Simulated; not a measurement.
## InGaSe2 (model structure): what the settings do to the optical spectrum

Settings are changed, step by step, from a base run on InGaSe2 (model structure). The structure is a model built here, which may or may not match a known phase.

Main program and level: unnamed code; DFT, PBE, plane-wave PAW, default files, scalar-relativistic, independent-particle optical response without local fields.

## 1. Set-up

The cell holds 4 atoms: 1 In, 2 Se and 1 Ga. Its edges and angles: a = 6.722 Å, b = 3.881 Å, c = 33.707 Å, α = 90.0°, β = 90.0°, γ = 30.0°. The Ga of the upper face replaced by In in a single layer of GaSe. Vacuum lies along c. The height across the vacuum is the one that the program set for its solve, not the one typed.

Coordinates:

```cif
data_structure
_symmetry_space_group_name_H-M 'P 1'
_symmetry_Int_Tables_number 1
_cell_length_a 6.7224
_cell_length_b 3.8812
_cell_length_c 33.7066
_cell_angle_alpha 90.000
_cell_angle_beta 90.000
_cell_angle_gamma 30.000
_cell_volume 439.71
loop_
_atom_site_label
_atom_site_type_symbol
_atom_site_fract_x
_atom_site_fract_y
_atom_site_fract_z
_atom_site_occupancy
In1 In 0.66667 0.00000 0.34394 1
Se2 Se 0.00000 0.00000 0.23471 1
Se3 Se 0.00000 0.00000 0.38166 1
Ga4 Ga 0.66667 0.00000 0.27243 1
```

## 2. Relaxation

Spectra hang on bond lengths, so the cell is first brought to its minimum.

This step: DFT, PBE, plane-wave PAW, default files, scalar-relativistic, relaxation.

Contents of input.yaml:

```yaml
crystal:
  lattice:
    - [6.72237547, 0.0, 0.0]
    - [3.36118774, 1.94058264, 0.0]
    - [0.0, 0.0, 20.7757]
  atoms:
    - { symbol: In, position: [0.66666667, 0.0, 0.55801513] }
    - { symbol: Se, position: [0.0, 0.0, 0.38079081] }
    - { symbol: Se, position: [0.0, 0.0, 0.61920919] }
    - { symbol: Ga, position: [0.66666667, 0.0, 0.44198487] }
  periodic: [true, true, false]
kpoints:
  mp_grid: { grid: [13, 13, 1] }
scf:
  occupations: { method: fermi_dirac, width: 0.05 }
hamiltonian:
  xc: pbe
  pseudopotentials: { kind: paw }
output:
  forces: true
  stress: true
relax:
  f_tol: 0.02
  max_steps: 50
  cell: {}
```

Run with:

```
> dft run input.yaml --threads 4 --pin off --max-ram 8192MiB --backend cpu --events-out ev --progress --plain --runs-dir out
```

Numbers of over 12 decimals in the logs are rounded to 6 here.

Output:

```text
[...]
cell:  # Å, volume = 453.5695 Å³
    - [6.827467, -8.795641130585223e-9, 0]
    - [3.413734, 1.970920, 0]
    - [0, 0, 33.706617474732]
  atoms:
    - { symbol: In, position: [0.666667, 1.855053439684896e-18, 0.345867] }
    - { symbol: Se, position: [1.9072722185361984e-17, -8.535077658116405e-19, 0.233822] }
    - { symbol: Se, position: [1.5822826873080942e-17, 4.021335202609924e-18, 0.385832] }
    - { symbol: Ga, position: [0.666667, -5.0228822161608495e-18, 0.267216] }
[key lines of the parts left out:]
SCF converged after 10 iterations
Free energy (F): -20321.151418 eV
Fermi energy:    -5.122519 eV
P = ½ c Tr σ = 0.0207 N/m
```

The job ended after 30 s (4 threads of Intel Xeon Platinum 8559C (Emerald Rapids), shared host; peak memory 1 GiB).

With the open boundary the program solves in a cell lengthened to 33.7 Å along the normal; volumes below are of that cell.

The steps of the relaxation:

```csv
step,energy less that of the first step (eV),largest force component (eV/Å),volume (Å³)
1,0.0000,2.7282,439.71
2,-0.2619,0.7442,448.57
3,-0.3095,0.0744,450.68
4,-0.3107,0.0153,452.24
5,-0.3109,0.0074,453.57
6*,-0.3115,0.0072,453.57
```

Relaxation steps marked * repeat the geometry before them on a plane-wave basis chosen anew for their cell, so energy and pressure can jump there.

Forces are held to the 6 operations that the run works with; a distortion that breaks them can't arise in this run.

```csv
cell as run,before,after,change
a (Å),6.722,6.827,+1.6 %
b (Å),3.881,3.942,+1.6 %
```

The atoms that moved most (Å, along periodic axes as changes of fractional coordinates times the final cell, across vacuum about the mean position):

```csv
atom,dx,dy,dz,length
Ga4,0.000,0.000,-0.176,0.176
Se3,0.000,0.000,0.141,0.141
In1,0.000,0.000,0.065,0.065
Se2,0.000,0.000,-0.030,0.030
```

Final coordinates:

```cif
data_structure
_symmetry_space_group_name_H-M 'P 1'
_symmetry_Int_Tables_number 1
_cell_length_a 6.8275
_cell_length_b 3.9418
_cell_length_c 33.7066
_cell_angle_alpha 90.000
_cell_angle_beta 90.000
_cell_angle_gamma 30.000
_cell_volume 453.57
loop_
_atom_site_label
_atom_site_type_symbol
_atom_site_fract_x
_atom_site_fract_y
_atom_site_fract_z
_atom_site_occupancy
In1 In 0.66667 0.00000 0.34587 1
Se2 Se 0.00000 0.00000 0.23382 1
Se3 Se 0.00000 0.00000 0.38583 1
Ga4 Ga 0.66667 0.00000 0.26722 1
```

The relaxation ends with a largest force component of 0.0072 eV/Å.

## 3. Spectrum

With the density converged, the vertical transitions are summed over the zone.

This step: DFT, PBE, plane-wave PAW, default files, scalar-relativistic, independent-particle optical response without local fields.

Contents of input.yaml:

```yaml
crystal:
  lattice:
    - [6.8274674406, -8.8e-09, 0.0]
    - [3.4137337229, 1.970920078, 0.0]
    - [0.0, 0.0, 33.7066174747]
  atoms:
    - { symbol: In, position: [0.6666666667, 0.0, 0.345866942] }
    - { symbol: Se, position: [0.0, 0.0, 0.2338222857] }
    - { symbol: Se, position: [0.0, 0.0, 0.3858317715] }
    - { symbol: Ga, position: [0.6666666667, 0.0, 0.2672161639] }
  periodic: [true, true, false]
kpoints:
  mp_grid: { grid: [13, 13, 1] }
scf:
  occupations: { method: fixed }
hamiltonian:
  xc: pbe
  pseudopotentials: { kind: paw }
output:
  optics:
    e_range: [0, 12]
    de: 0.05
    sigma: 0.1
    nscf_kmesh: { grid: [24, 24, 1] }
    bands: { spectra_wanted_up_to: 12 }
```

Output:

```text
[...]
Crystal: 4 atoms, lattice volume = 453.569 Å³
Basis set: ecut = 420 eV, 8981 PW (Γ)
Bands: 35, of which v1, the nominal top of the filled ones, is band 29 counted from 1 (28 counted from 0)
[...]
k-points: 21 of 169 (time reversal used)
[...]
SCF 1 converged in 14 iterations: F = -20321.151433 eV  dr2 = 9.10e-13
[...]
SCF converged after 14 iterations
Free energy (F): -20321.151433 eV
[...]
Fermi energy:    -5.896994 eV
[...]
(head of the table of spectra)
# eps_inf(xx yy zz) = 2.916758 2.916758 2.819996
# eps_inf_bands = all
# eps_inf_summed_bands(xx yy zz) = 2.889968 2.889968 2.792969
# eps_inf_completed(xx yy zz) = 2.916758 2.916758 2.819996
# k_sum = mesh_cells
# eps2_relative_error = 0.0005
# eps_inf_relative_error = 0.0039
# f_sum_n_eff(xx yy zz) = 20.418292 20.418292 20.360214 of n_electrons = 58.000000
# f_sum_n_eff_momentum_only(xx yy zz) = 18.357469 18.357469 18.258457
# n_bands = 82
# n_bands_set_by = photon_energy
# valid_up_to_ev = 17.970419
# evaluated_top_ev = 66.700000
# all_electron_strengths = true
# band_completion = completed
# lanczos_steps = 7
# wanted_up_to_ev = 12.000000
# change_inside_cells = 0.0001 (estimated)
```

Run time: 2.2 min. Hardware: 4 threads; peak memory 2.9 GiB.

Read-outs, printed or worked out from the files:

* static polarisability along x: 5.141 Å
* onset (0.5 % absorbance, or the direct gap if higher): 1.642 eV
* strongest absorbance peak: 3.914 eV
* peak absorbance: 33.44 %
* least direct gap on the mesh: 1.483 eV
* bands summed: 82
* spectra valid up to: 17.97 eV
* program's estimate of the k-sum error in Im epsilon: 0.05 %
* electrons in the f-sum: 20.42

Absorbance of the free sheet, E ∥ x or y against photon energy; read off at these points:

```csv
photon energy (eV),"absorbance of the free sheet, E ∥ x or y (%)"
1.00,0
1.50,0.0480
2.00,0.666
2.50,3.55
3.00,4.27
3.50,10.8
3.90,33.4
4.00,30.2
4.50,18.6
5.00,15.2
5.50,13.6
6.00,20.9
6.50,16.8
7.00,12.6
7.50,9.06
8.00,9.03
8.50,6.00
9.00,7.60
9.50,6.25
10.00,6.49
10.50,5.16
11.00,4.47
11.50,4.00
12.00,3.05
```

The most distinct maxima of the absorbance of the free sheet, E ∥ x or y lie at 3.90 and 6.00 eV, the highest at 3.9 eV. 

## 4. Settings drawn wide

A setting or two is moved away from the usual value to see whether the spectrum cares.

Changes to input.yaml since step 3:

```diff
@@ -12,3 +12,3 @@
 kpoints:
-  mp_grid: { grid: [13, 13, 1] }
+  mp_grid: { grid: [20, 20, 1] }
 scf:
@@ -25 +25,4 @@
     bands: { spectra_wanted_up_to: 12 }
+accuracy: medium
+magnetization:
+  spin_polarized: true
```

Output:

```text
[...]
Crystal: 4 atoms, lattice volume = 453.569 Å³
Basis set: ecut = 420 eV, 8981 PW (Γ)
Bands: 35, of which v1, the nominal top of the filled ones, is band 29 counted from 1 (28 counted from 0)
[...]
k-points: 44 of 400 (time reversal used)
[...]
SCF 1 converged in 15 iterations: F = -20321.151443 eV  dr2 = 5.36e-12
[...]
SCF converged after 15 iterations
Magnetization: 0.0000 μB (29.0000 up, 29.0000 down)
[...]
Free energy (F): -20321.151443 eV
[...]
Fermi energy:    -5.897957 eV
[...]
(head of the table of spectra)
# eps_inf(xx yy zz) = 2.916752 2.916752 2.819995
# eps_inf_bands = all
# eps_inf_summed_bands(xx yy zz) = 2.889963 2.889963 2.792968
# eps_inf_completed(xx yy zz) = 2.916752 2.916752 2.819995
# k_sum = mesh_cells
# eps2_relative_error = 0.0005
# eps_inf_relative_error = 0.0039
# f_sum_n_eff(xx yy zz) = 20.418294 20.418294 20.360217 of n_electrons = 58.000000
# f_sum_n_eff_momentum_only(xx yy zz) = 18.357470 18.357470 18.258459
# n_bands = 82
# n_bands_set_by = photon_energy
# valid_up_to_ev = 17.970438
# evaluated_top_ev = 66.700000
# all_electron_strengths = true
# band_completion = completed
# lanczos_steps = 7
# wanted_up_to_ev = 12.000000
# change_inside_cells = 0.0001 (estimated)
```

Wall time 3.7 min (4 threads); peak memory 5 GiB.

The runs together. Absorbance of the free sheet against photon energy; read off at these points:

```csv
photon energy (eV),base run (%),settings drawn wide (%)
1.00,0,0
1.50,0.0480,0.0480
2.00,0.666,0.666
2.50,3.55,3.55
3.00,4.27,4.27
3.50,10.8,10.8
3.90,33.4,33.4
4.00,30.2,30.2
4.50,18.6,18.6
5.00,15.2,15.2
5.50,13.6,13.6
6.00,20.9,20.9
6.50,16.8,16.8
7.00,12.6,12.6
7.50,9.06,9.06
8.00,9.03,9.03
8.50,6.00,6.00
9.00,7.60,7.60
9.50,6.25,6.25
10.00,6.49,6.49
10.50,5.16,5.16
11.00,4.47,4.47
11.50,4.00,4.00
12.00,3.05,3.05
```

The static polarisability stays at 5.14 Å, the least direct gap stays at 1.48 eV, the onset stays at 1.64 eV and the strongest peak stays at 3.91 eV, at 1.7 times the base run's time.

## 5. What came out

```yaml
static_polarisability_along_x: 5.14 Å
onset_0p5_absorbance_or_the_direct_gap_if_higher: 1.64 eV
strongest_absorbance_peak: 3.91 eV
peak_absorbance: 33.4 %
```

In words: The static polarisability changes by under 1 % in “settings drawn wide”. In the base run the highest peak of the absorbance is 33.4 % of normally incident light, at 3.91 eV (E ∥ x, up to 12 eV). Excitons and phonon-assisted transitions are missing, and so are local fields; PBE gaps are as a rule too small, which pulls the onset down and the polarisability up. In the base run ε includes the program's bounded estimate of what the bands above those summed add. Spin-orbit coupling is left out although heavy atoms are present. In the base run the cell is 33.7 Å high, and the in-plane polarisability is (ε − 1) times that height over 4π; a run in another cell uses its own height. Besides steps told in other documents, this task had 2 steps that the program refused or didn't finish; those not told in a step above aren't shown.

[Logs are printed without paths, hosts, clocks, repeated set-up lines and the standing remarks that a program may print on its own settings, such as how far it seeks lower states.]

[Hosts, paths, dates, database ids (printed as entryN), source tags and the programs' standing remarks are cut or masked in the printed files.]
